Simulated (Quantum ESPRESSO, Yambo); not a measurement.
# Quasiparticle gap of GaAs (P6_3mc) in Yambo, part 3 of 3

Aim: the G0W0 gap of GaAs (P6_3mc) on LDA, step by step.

Quantum ESPRESSO 7.5 and Yambo 5.3.0; LDA and many-body steps on it, plane waves. Known limits of the many-body steps: not at the basis limit; no spin-orbit coupling; coarse k mesh.

So far. Step 3 (Bands along the symmetry lines): The gap is 0.235 eV, as in the run before at this level. Step 4 (Empty states on the mesh, 6×6×4 mesh, 106 bands): On this mesh the gap is 0.235 eV.

## 6. Screening and self-energy, 6×6×4 mesh, 106 bands, screening to 88.4 eV

G0W0 replaces the xc potential by the self-energy, built once from these orbitals. Only a window of levels is corrected, while the sums run over the empty bands that the input names.

This step: G0W0 on LDA, plane waves, norm-conserving pseudopotentials.

gw1.in

```
HF_and_locXC
gw0
dyson
ppa
em1d
rim_cut
RandQpts= 1000000
RandGvec= 1 RL
EXXRLvcs= 104 Ry
VXCRLvcs= 416 Ry
Chimod= "HARTREE"
% BndsRnXp
 1 | 106 |
%
NGsBlkXp= 6.5 Ry
% LongDrXp
 1 | 1 | 1 |
%
% GbndRnge
 1 | 106 |
%
DysSolver= "n"
ExtendOut
PPAPntXp= 27.21138 eV
% QPkrange
 1 | 1 | 43 | 46 |
%
```

The run is started by

```bash
$ OMP_NUM_THREADS=1 mpirun -n 4 yambo -F gw1.in -J gw1 -C gw1 > gw1.log
```

Log:

```text
 Yambo, version 5.3.0

 [02] CORE Variables Setup
 =========================

  [... cell, symmetries and grids as in the set-up ...]

  [02.05] Energies & Occupations
  ==============================

  [X] === General ===
  [X] Electronic Temperature                        :  0.000000  0.000000 [eV K]
  [X] Bosonic    Temperature                        :  0.000000  0.000000 [eV K]
  [X] Finite Temperature mode                       : no
  [X] El. density                                   :  0.96738E+24 [cm-3]
  [X] Fermi Level                                   :  9.514924 [eV]

  [X] === Gaps and Widths ===
  [X] Conduction Band Min                           :  0.234979 [eV]
  [X] Valence Band Max                              :  0.000000 [eV]
  [X] Filled Bands                                  :   44
  [X] Empty Bands                                   :   45  106
  [X] Direct Gap                                    :  0.234979 [eV]
  [X] Direct Gap localized at k                     :  1
  [X] Indirect Gap                                  :  0.234979 [eV]
  [X] Indirect Gap between kpts                     :  1  1
  [X] Last valence band width                       :  2.838107 [eV]
  [X] 1st conduction band width                     :  2.631242 [eV]

 [03] Transferred momenta grid and indexing
 ==========================================

 IBZ Q-points                                      :  24
 BZ  Q-points                                      :  144

 K/Q-points units:
 rlu = crystal or reduced units; cc = cartesian coordinates; iku = interal k-units

 Q [ 1]         [rlu]:  0.000000  0.000000  0.000000
 Q [ 2]         [rlu]:  0.000000  0.000000  0.250000
 Q [ 3]         [rlu]:  0.000000  0.000000 -0.500000
 Q [ 4]         [rlu]: -0.16137E-17  0.16667       0.0000
 Q [ 5]         [rlu]: -0.16137E-17  0.16667      0.25000
 Q [ 6]         [rlu]: -0.16137E-17  0.16667     -0.50000
 Q [ 7]         [rlu]: -0.32275E-17  0.33333       0.0000
 Q [ 8]         [rlu]: -0.32275E-17  0.33333      0.25000
 Q [ 9]         [rlu]: -0.32275E-17  0.33333     -0.50000
 Q [10]         [rlu]:  0.48412E-17 -0.50000       0.0000
     [... 12 further rows ...]
 Q [23]         [rlu]:  0.32275E-17 -0.33333      0.25000
 Q [24]         [rlu]: -0.166667 -0.333333  0.250000

 [04] Coloumb potential Random Integration (RIM)
 ===============================================

  [04.01] RIM initialization
  ==========================

  * Diagonal components only detected *

  8 x (sBL volume)        :  0.022448 [a.u.]
  sBZ random points       :  1000000
  Points outside the sBZ  :   7994252
  RL volume               :  0.404070 [a.u.]
  Integrated volume       :  0.404360 [a.u.]

  [04.02] RIM integrals
  =====================

  Gamma point sphere radius             :  0.051170 [a.u.]
  Points outside the sphere             :   799562
  [Int_sBZ(q=0) 1/q^2]*(Vol_sBZ)^(-1/3) =:  7.689155
                                 should be <:  7.795600

  Summary of Coulomb integrals for non-metallic bands |Q|[au] RIM/Bare

  Q [1] 0.100000E-4 0.986346 * Q [2] 0.126210 0.984596
  Q [4] 0.160227 1.087431 * Q [5] 0.203965 1.045777
  Q [22] 0.203965 1.045016 * Q [3] 0.252419 1.004626
  Q [13] 0.277521 1.030559 * Q [6] 0.298978 1.012494
  Q [14] 0.304872 1.022812 * Q [7] 0.320454 1.022867
  Q [23] 0.344412 1.017689 * Q [8] 0.344412 1.018143
  Q [15] 0.375145 1.011936 * Q [9] 0.407929 1.010879
  Q [16] 0.423921 1.013485 * Q [24] 0.442309 1.011273
  Q [17] 0.442309 1.011690 * Q [10] 0.480681 1.010284
  Q [18] 0.493380 1.008517 * Q [11] 0.496974 1.009144
  Q [12] 0.542927 1.007157 * Q [19] 0.555042 1.008207
  Q [20] 0.569211 1.007522 * Q [21] 0.609744 1.006246

 [05] Dipoles
 ============

  [05.01] Setup: observables and procedures
  =========================================

  [WARNING] [x,Vnl] slows the Dipoles computation. To neglect it rename the ns.kb_pp file

 [06] Dynamic Dielectric Matrix (PPA)
 ====================================

 [WR./gw1//ndb.pp]---------------------------------------------------------------
  Brillouin Zone Q/K grids (IBZ/BZ)                :   24  144   24  144
  RL vectors                                       :  12985 [WF]
  Coulomb cutoff potential                         : none
  Electronic Temperature                           :  0.000000 [K]
  Bosonic    Temperature                           :  0.000000 [K]
  PPA    diel. fun.  energies                      : Slater exchange(X)+Perdew & Wang(C)
  wavefunctions                                    : Slater exchange(X)+Perdew & Wang(C)
  Global Gauge                                     : length
  X matrix size                                    :  149
  X band range                                     :    1  106
  X e/h energy range                               : -1.000000 -1.000000 [eV]
  X Time ordering                                  : R
  X Hxc Kernel                                     : HARTREE
  X Drude frequency                                :  0.000000  0.000000
  X poles                                          :  100.0000 [o/o]
  RL vectors in the sum                            :  12985
  [r,Vnl] included                                 : yes
  Field direction                                  :  0.577350E-5  0.577350E-5  0.577350E-5
  BZ energy Double Grid                            : no
  BZ energy DbGd points                            : 0
  BZ Q point size factor                           : -1.000000
  X Optical Averaged directions                    : none

 [07] Local Exchange-Correlation + Non-Local Fock
 ================================================

 [VXC] Plane waves :   88095
 [EXS] Plane waves :  11021

 QP @ state[ 1 ] K range:  1  1
 QP @ state[ 1 ] b range:   43   46

 [xc] Functional : Slater exchange(X)+Perdew & Wang(C)
 [xc] LIBXC used to calculate xc functional
  PP Number of Atomic Species                      :  2
  NLCC RL compoments                               :   88095
  PP Number of Atomic Species                      :  2
  NLCC RL compoments                               :   88095

 [xc] E_xc :  -89.18385 [Ha]
      E_xc :  -178.3677 [Ry]

  Local XC kind (lXC) : Slater exchange(X)+Perdew & Wang(C)
  Non-Local XC kind (nlXC) : Hartree-Fock

  Corrections @ K [1] :  [eV]
 <43|nlXC|43> = -15.68877  0.50250E-18 <43|lXC|43> = -14.75471  0.37763E-15
 <44|nlXC|44> = -15.68875 -0.62291E-17 <44|lXC|44> = -14.75471  0.47204E-16
 <45|nlXC|45> = -11.55171 -0.42509E-17 <45|lXC|45> = -15.54091 -0.94408E-16
 <46|nlXC|46> = -9.133957  0.16803E-17 <46|lXC|46> = -13.16545  0.37763E-15

 [08] Dyson equation: Newton solver
 ==================================

  [08.01] G0W0 (W PPA)
  ====================

  [  GW  ] Bands range     :    1  106
  [GW/PPA] G damping       :  0.100000 [eV]

  QP @ state[ 1 ] K range:  1  1
  QP @ state[ 1 ] b range:   43   46

   Sc/G bands                                       :    1  106
   Sc/G damping                                     :  0.100000 ev
   Sc bands terminator                              : no
   Sx RL components                                 :  11021

   QP @ state[ 1 ] K range                          :  1  1
   QP @ state[ 1 ] b range                          :   43   46
   GF energies kind                                 : Slater exchange(X)+Perdew & Wang(C)
   GF WF`s kind                                     : Slater exchange(X)+Perdew & Wang(C)
   Xs energies kind                                 : Slater exchange(X)+Perdew & Wang(C)
   Xs WF`s kind                                     : Slater exchange(X)+Perdew & Wang(C)

 [11] Game Over & Game summary
```

Hardware: 4 MPI ranks of Arm Neoverse V1, shared host.

Numbers from this step:

| Quantity | Value |
| --- | --- |
| G0W0 gap on the points computed | 1.088 eV |
| starting gap on the mesh | 0.2350 eV |
| k of the valence top | 0, 0, 0 |
| k of the conduction bottom | 0, 0, 0 |
| least direct G0W0 gap on the computed points | 1.088 eV |
| Z at the valence top | 0.7905 |
| Z at the conduction bottom | 0.7981 |

The gap on the mesh goes from 0.23 eV to 1.09 eV, a correction of +0.85 eV.

Limits: finite bands, cutoff and mesh; no spin-orbit coupling; coarse k mesh. v1 is the top filled band, c1 the lowest empty one. Levels before and after the correction, in eV, zero at the valence-band top of each column:

```tsv
	conduction bottom	valence top
Kohn-Sham	0.23	0.00
G0W0	1.09	0.00
```

```tsv
	level	energy (eV)
Kohn-Sham	Γ v2-v1	0.000
Kohn-Sham	Γ c1	0.235
Kohn-Sham	Γ c2	0.552
G0W0	Γ v2-v1	0.000
G0W0	Γ c1	1.091
G0W0	Γ c2	1.088
```

## 7. Where the time went

Times are wall times on the hardware named with each run, good to a factor of about two.

```tsv
step	time	memory (GiB)
ground state	72 s	0.72
bands along the symmetry lines	48 s	0.48
empty states on the mesh	56 s	0.67
```

## 8. Results

| Item | Value |
| --- | --- |
| LDA gap | 0.23 eV, direct |
| G0W0 gap on the mesh | 1.09 eV |
| GW settings | 6×6×4 mesh, 106 bands, screening to 88.4 eV, Godby-Needs plasmon pole |
| known limits | not at the basis limit; no spin-orbit coupling; coarse k mesh |

**Reading.** G0W0 moves the gap on the mesh from 0.23 eV to 1.09 eV (+0.85 eV), with Z of 0.79 and 0.80 at the edges. Only 1 of the mesh's irreducible points was corrected, so a valley elsewhere could overtake. The dearest step here is «screening and self-energy». Bands and cutoff are finite, so the gap is not at the basis limit. The miss can reach some tenths of an eV and take either sign; the mesh is an error of its own. In the G0W0 run levels were corrected at 1 k point alone, so a gap called «on the mesh» is the least over those, and an edge elsewhere would be missed. The 6×6×4 mesh is coarse for this cell, which bears on the long-range parts of exchange and screening. The many-body steps are scalar-relativistic: spin-orbit coupling is not in them.

[Paths, hosts, dates, memory and timing lines, banners, echoed tables and standing remarks are left out of the program output.]

[Logs are printed without paths, hosts, clocks, repeated set-up lines and the standing remarks that a program may print on its own settings, such as how far it seeks lower states.]

[Runs of the session that timed out or met a known fault of the program may be left out.]

[Hosts, paths, dates, database ids (printed as entryN), source tags and the programs' standing remarks are cut or masked in the printed files.]
